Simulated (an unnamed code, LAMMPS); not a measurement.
# A ladder of settings on free surface of aqueous N(CH3)4+ and formate, 4.3 mol of salt per kg of water at 300 K (180 atoms)

One fixed geometry of free surface of aqueous N(CH3)4+ and formate, 4.3 mol of salt per kg of water at 300 K (180 atoms) is solved on a ladder of settings. A setting counts as converged where the r.m.s. difference of forces stays under 1 % of the r.m.s. force.

Program: the unnamed code. Level of theory: Kohn-Sham DFT, PBE+D4, PAW (set soft_2), plane waves. Results are calculated unless marked as measured.

This is a report of a sequence of runs, with most program output left out.

## 1. Set-up

The cell holds 180 atoms: 15 C, 3 N, 117 H and 45 O. Cell: a = 11.092 Å, b = 11.092 Å, c = 24.166 Å, α = 90.0°, β = 90.0°, γ = 90.0°. 39 H2O, 3 N(CH3)4+, 3 formate placed at random, at 1.01 g/cm³, as a film with 10 Å of vacuum; overlaps pushed apart, then 10 ps at 340 K with MMFF94 bonds, angles, torsions, charges and radii (Halgren, J. Comput. Chem. 17, 490 (1996)) in harmonic and 12-6 forms; SPC/E water (Berendsen, Grigera and Straatsma, J. Phys. Chem. 91, 6269 (1987)). Snapshot after 20 ps at 300 K and fixed volume. Vacuum lies along c.

What the set-up can't give: The network of contacts between molecules at the start is that of the classical potential that made the cell, and needn't be the one that DFT or experiment would give. The concentration wasn't checked against solubility and may exceed it. Only the Γ point is sampled in the main run, in a cell whose shortest periodic width is 11 Å.

## 2. The classical run that made the cell

A classical potential supplies the starting structure, since it reaches far longer times than DFT.

This step: classical MD, MMFF94 bonds, angles, torsions, charges and radii (Halgren, J. Comput. Chem. 17, 490 (1996)) in harmonic and 12-6 forms; SPC/E water (Berendsen, Grigera and Straatsma, J. Phys. Chem. 91, 6269 (1987)) (LAMMPS 22 Jul 2025 - Update 4).

The input, in.lmp:

```
# free surface of aqueous N(CH3)4+ and formate, 4.3 mol of salt per kg of water
units real
atom_style full
boundary p p p
bond_style harmonic
angle_style harmonic
dihedral_style opls
improper_style harmonic
special_bonds lj 0 0 0.5 coul 0 0 0.75
read_data data.lmp
neigh_modify delay 0 every 1 check yes one 4000
comm_modify cutoff 12.0
timestep 0.5
thermo_style custom step time temp pe press density
thermo_modify norm yes
# push overlapping molecules apart
pair_style soft 2.6
pair_coeff * * 0.0
variable a equal ramp(1,60)
fix ad all adapt 1 pair soft a * * v_a
velocity all create 340 814569 mom yes dist gaussian
fix lim all nve/limit 0.03
fix lan all langevin 340 340 50 814570 zero yes
thermo 1000
run 3000 post no
unfix ad
pair_style lj/cut/coul/long 9.0
pair_modify mix arithmetic
pair_coeff 1 1 0.0678 3.3680   # C
pair_coeff 2 2 0.0721 3.3270   # N
pair_coeff 3 3 0.0216 2.5400   # H
pair_coeff 4 4 0.0763 3.0960   # O
pair_coeff 5 5 0.0678 3.4070   # C
pair_coeff 6 6 0.1553 3.1660   # O
# [... 20 lines left out ...]
compute msd all msd com yes
thermo 5000
fix md all nvt temp 300 300 100
run 20000 post no
print "== T300: mean square displacement over the hold $(c_msd[4]:%.2f) A^2"
unfix md
uncompute msd
write_dump all custom T300.dump id type xs ys zs modify sort id
```

Command:

```
$ lmp -in in.lmp -log none -nocite
```

The input also reads data.lmp (atoms, bonds and types; not printed here).

## 3. Plane-wave single point

The first run fixes the reference, at a cutoff of 420 eV.

The input, input.yaml:

```yaml
crystal:
  lattice:
    - [11.09202, 0.0, 0.0]
    - [0.0, 11.09202, 0.0]
    - [0.0, 0.0, 24.1659]
  atoms:
    - { symbol: C, position: [0.77614, 0.17812, 0.47391] }
    - { symbol: "N", position: [0.68322, 0.09372, 0.44934] }
    - { symbol: C, position: [0.59217, 0.16776, 0.41826] }
    - { symbol: C, position: [0.62653, 0.02064, 0.49311] }
    - { symbol: C, position: [0.739, 0.01002, 0.40622] }
    - { symbol: H, position: [0.80798, 0.24172, 0.44546] }
    - { symbol: H, position: [0.74181, 0.23711, 0.50332] }
    - { symbol: H, position: [0.85518, 0.12798, 0.48424] }
    - { symbol: H, position: [0.63331, 0.21302, 0.38197] }
    - { symbol: H, position: [0.55925, 0.23024, 0.44591] }
    - { symbol: H, position: [0.5203, 0.11497, 0.40013] }
    - { symbol: H, position: [0.69616, 0.96697, 0.50872] }
    - { symbol: H, position: [0.55512, 0.97046, 0.47591] }
    - { symbol: H, position: [0.60233, 0.09183, 0.52332] }
    - { symbol: H, position: [0.78404, 0.07014, 0.37569] }
    - { symbol: H, position: [0.67625, 0.94872, 0.3883] }
    - { symbol: H, position: [0.81109, 0.95471, 0.42674] }
    - { symbol: C, position: [0.80458, 0.51426, 0.72974] }
    - { symbol: "N", position: [0.8953, 0.59231, 0.70495] }
    - { symbol: C, position: [0.86304, 0.71979, 0.71894] }
    - { symbol: C, position: [0.90077, 0.56848, 0.64579] }
    - { symbol: C, position: [0.01459, 0.54988, 0.73118] }
    - { symbol: H, position: [0.82489, 0.42046, 0.71297] }
    - { symbol: H, position: [0.8099, 0.50636, 0.77578] }
    - { symbol: H, position: [0.71871, 0.54419, 0.71932] }
    - { symbol: H, position: [0.76882, 0.73222, 0.70209] }
    - { symbol: H, position: [0.92654, 0.78715, 0.70223] }
    - { symbol: H, position: [0.85282, 0.72677, 0.76545] }
    - { symbol: H, position: [0.92859, 0.47582, 0.63895] }
    - { symbol: H, position: [0.97015, 0.62194, 0.63151] }
    - { symbol: H, position: [0.81609, 0.60216, 0.62955] }
    - { symbol: H, position: [0.01694, 0.56272, 0.77761] }
    [... 142 atom lines left out ...]
    - { symbol: O, position: [0.93466, 0.22015, 0.60595] }
    - { symbol: H, position: [0.94552, 0.14251, 0.62637] }
    - { symbol: H, position: [0.01251, 0.26562, 0.60569] }
    - { symbol: O, position: [0.55546, 0.03754, 0.29171] }
    - { symbol: H, position: [0.63, 0.07964, 0.27873] }
    - { symbol: H, position: [0.48318, 0.08734, 0.28228] }
kpoints:
  mp_grid: { grid: [1, 1, 1] }
hamiltonian:
  xc: pbe
  dispersion: d4
scf:
  occupations: { method: fixed }
output:
  forces: true
  populations: true
  dos:
    method: { smearing: { sigma: 0.08 } }
    de: 0.1
    projected: { site_lists: { C: [C], H: [H], "N": ["N"], O: [O] } }
  eigenvalues: true
  write_density: true
  write_potential: true
  volumetric_format: npy
```

Command:

```
$ dft run input.yaml --threads 8 --pin off --max-ram 15872MiB --backend cpu --events-out ev --progress --plain --runs-dir out
```

Wall time 26 s (8 threads of Intel Xeon Platinum 8259CL at 2.50GHz (Skylake/Cascade Lake), shared host); peak memory 3.7 GiB; 2.7 min of CPU time.

The program notes that the exchange-correlation potential is rough where the density is thin.

Numbers from this run:

```yaml
free_energy: -32329.4730 eV
free_energy_per_atom: -179.6082 eV/atom
scf_cycles: 9
r_m_s_force_component: 0.7194 eV/Å
longest_force: 3.575 eV/Å
fermi_energy: -3.019 eV
spacing_of_highest_filled_and_lowest_empty_level: 3.071 eV
spilling_of_the_projection: 0.01227
```

The r.m.s. force component of 0.72 eV/Å sets the scale for the differences below.

## 4. Own harder PAW set (930 eV)

Another set of potentials is tried, to see how much of the result hangs on them. Both sets freeze the same number of core electrons. Besides, the cutoff goes from 420 to 930 eV.

This step: Kohn-Sham DFT, PBE+D4, PAW (dft set), plane waves (unnamed code).

input.yaml, the sections that differ from step 3:

```yaml
hamiltonian:
  xc: pbe
  dispersion: d4
  pseudopotentials: { kind: paw, source: dft }
output:
  forces: true
  populations: intrinsic
  dos:
    method: { smearing: { sigma: 0.15 } }
    de: 0.1
    projected: { site_lists: { C: [C], H: [H], "N": ["N"], O: [O] } }
  eigenvalues: true
# crystal, kpoints, scf: as in step 3
```

The job ended after 99 s (8 threads; peak memory 12 GiB; 12 min of CPU time).

Keys that differ from the reference: hamiltonian.pseudopotentials.kind = "paw" and hamiltonian.pseudopotentials.source = "dft".

Forces differ from the reference by 9.9 meV/Å r.m.s., 1.4 % of their size; the gap by +0.0067 eV. It took 99 s and 12 cycles; the reference's time can't be set against it, since the two runs asked for unlike analyses.

## 5. Support functions high

The cell is solved in localised support functions.

This step: Kohn-Sham DFT, PBE+D4, PAW (set soft_2), localised support functions (high) (unnamed code).

input.yaml, the sections that differ from step 4:

```yaml
hamiltonian:
  xc: pbe
  dispersion: d4
scf:
  occupations: { method: fixed }
  eigensolver: { kind: { support_functions: { accuracy: high } } }
  mixing: { beta: 0.2 }
  max_iter: 150
output:
  forces: true
  populations: true
  dos:
    method: { smearing: { sigma: 0.1 } }
    de: 0.1
    projected: { site_lists: { C: [C], H: [H], "N": ["N"], O: [O] } }
  eigenvalues: true
# crystal, kpoints: as in step 4
```

The job ended after 7 s (8 threads; peak memory 1 GiB).

The run ended with an error.

The program's message: “Error: memory limit exceeded: the `scf loop` phase needs 16.02 GiB against the run's memory maximum of 15.50 GiB; largest carriers: support functions 10.39 GiB, kept support functions 1.88 GiB, densit …”

The refusal is over memory: the job needs 16.02 GiB where 15.50 GiB were allowed.

## 6. Support functions high

After the refusal for memory the run is tried again with basis.xc_grid typed, in the hope of saving memory. Against the reference, the basis becomes support functions and the exchange-correlation grid changes.

Edit input.yaml of step 5 so:

```diff
@@ -25 +25,3 @@
   eigenvalues: true
+basis:
+  xc_grid: 1
```

Elapsed: 6.9 s, on 8 threads; peak memory 1.1 GiB.

The run ended with an error.

The program's message: “Error: memory limit exceeded: the `scf loop` phase needs 15.93 GiB against the run's memory maximum of 15.50 GiB; largest carriers: support functions 10.39 GiB, kept support functions 1.88 GiB, densit …”

The refusal is over memory: the job needs 15.93 GiB where 15.50 GiB were allowed.

## 7. K-mesh 2×2×1

Large cells are often run on few k-points; this run checks whether the reference had enough.

This step: Kohn-Sham DFT, PBE+D4, PAW (set soft_2), plane waves (unnamed code).

input.yaml, the sections that differ from step 6:

```yaml
kpoints:
  mp_grid: { grid: [2, 2, 1] }
scf:
  occupations: { method: fixed }
# crystal, hamiltonian, output: as in step 6
# basis: removed
```

Elapsed: 87 s, on 8 threads; peak memory 13 GiB; 11 min of CPU time.

The program notes that it cut back its work space to fit the memory limit.

Forces differ from the reference by 1.4 meV/Å r.m.s., 0.19 % of their size, well within a tolerance of 1 %. It took 87 s and 9 cycles; the reference's time can't be set against it, since the two runs asked for unlike analyses.

## 8. Functional PBE0+D4

PBE0 mixes in a quarter of exact exchange at all ranges. Besides, the parameters of the dispersion term change with the functional.

This step: Kohn-Sham DFT, PBE0+D4, PAW (set soft_2), plane waves (unnamed code).

input.yaml, the sections that differ from step 7:

```yaml
kpoints:
  mp_grid: { grid: [1, 1, 1] }
hamiltonian:
  xc: pbe0
  dispersion: d4
output:
  forces: true
  populations: intrinsic
  dos:
    method: { smearing: { sigma: 0.15 } }
    de: 0.1
    projected: { site_lists: { C: [C], H: [H], "N": ["N"], O: [O] } }
  eigenvalues: true
# crystal, scf: as in step 7
```

Run time: 5.2 min. Hardware: 8 threads; peak memory 8.6 GiB.

Forces differ from the reference by 318 meV/Å r.m.s., 44 % of their size; the gap by +2.9 eV. It took 5.2 min and 17 cycles; the reference's time can't be set against it, since the two runs asked for unlike analyses.

## 9. Functional LDA (no dispersion)

LDA has no gradient correction and tends to overbind. Besides, the dispersion term is dropped.

This step: Kohn-Sham DFT, LDA, PAW (set soft_2), plane waves (unnamed code).

Edit input.yaml of step 8 so:

```diff
@@ -10,4 +10,3 @@
 hamiltonian:
-  xc: pbe0
-  dispersion: d4
+  xc: lda
 scf:
@@ -16,3 +15,3 @@
   forces: true
-  populations: intrinsic
+  populations: true
   dos:
```

It took 20 s on 8 threads; peak memory 3.4 GiB.

Keys that differ from the reference: hamiltonian.dispersion removed and hamiltonian.xc = "lda".

Forces differ from the reference by 214 meV/Å r.m.s., 30 % of their size; the gap by -0.24 eV.

## 10. Functional r2SCAN+D4 (500 eV)

The meta-GGA r2SCAN uses the kinetic energy density as well as the density and its gradient. Besides, the parameters of the dispersion term change with the functional and the cutoff goes from 420 to 500 eV.

This step: Kohn-Sham DFT, r2SCAN+D4, PAW (set soft_2), plane waves (unnamed code).

input.yaml, the sections that differ from step 9:

```yaml
hamiltonian:
  xc: r2scan
  dispersion: d4
output:
  forces: true
  populations: intrinsic
  dos:
    method: { smearing: { sigma: 0.08 } }
    de: 0.1
    projected: { site_lists: { C: [C], H: [H], "N": ["N"], O: [O] } }
  eigenvalues: true
# crystal, kpoints, scf: as in step 9
```

Wall time 50 s (8 threads); peak memory 7.7 GiB.

Forces differ from the reference by 235 meV/Å r.m.s., 33 % of their size; the gap by +0.62 eV. It took 50 s and 9 cycles; the reference's time can't be set against it, since the two runs asked for unlike analyses.

Runs without a result: support functions high (refused); support functions high (refused).

## 11. Cost against change

Differences are against the plane-wave reference (Kohn-Sham DFT, PBE+D4, PAW (set soft_2), plane waves), whose r.m.s. force component is 0.719 eV/Å. Energies are set beside the reference only for runs with its functional, potentials and electron count. Times are for 8 threads of Intel Xeon Platinum 8259CL at 2.50GHz (Skylake/Cascade Lake), shared host. The reference's time includes grids, which some other runs skip.

```tsv
run	Δ force, r.m.s. (meV/Å)	share of r.m.s. force (%)	Δ energy (meV/atom)	Δ gap (eV)	cycles	time	host memory (GiB)
reference	-	-	-	-	9	26 s	3.7
own harder PAW set (930 eV)	9.93	1.38	-	0.0067	12	99 s	12
k-mesh 2×2×1	1.37	0.191	-0.0276	0.0013	9	87 s	13
functional PBE0+D4	318	44.3	-	2.85	17	5.2 min	8.6
functional LDA (no dispersion)	214	29.8	-	-0.244	10	20 s	3.4
functional r2SCAN+D4 (500 eV)	235	32.6	-	0.615	9	50 s	7.7
```

[end of part 1 of 2]

[Logs are printed without paths, hosts, clocks, repeated set-up lines and the standing remarks that a program may print on its own settings, such as how far it seeks lower states.]

[Hosts, paths, dates, database ids (printed as entryN), source tags and the programs' standing remarks are cut or masked in the printed files.]

[The MMFF94 radii named for the starting cell were scaled by 0.96; in molecules described by MMFF94, hydrogen bound to N, O or S took a small fixed 12-6 site in their place.]
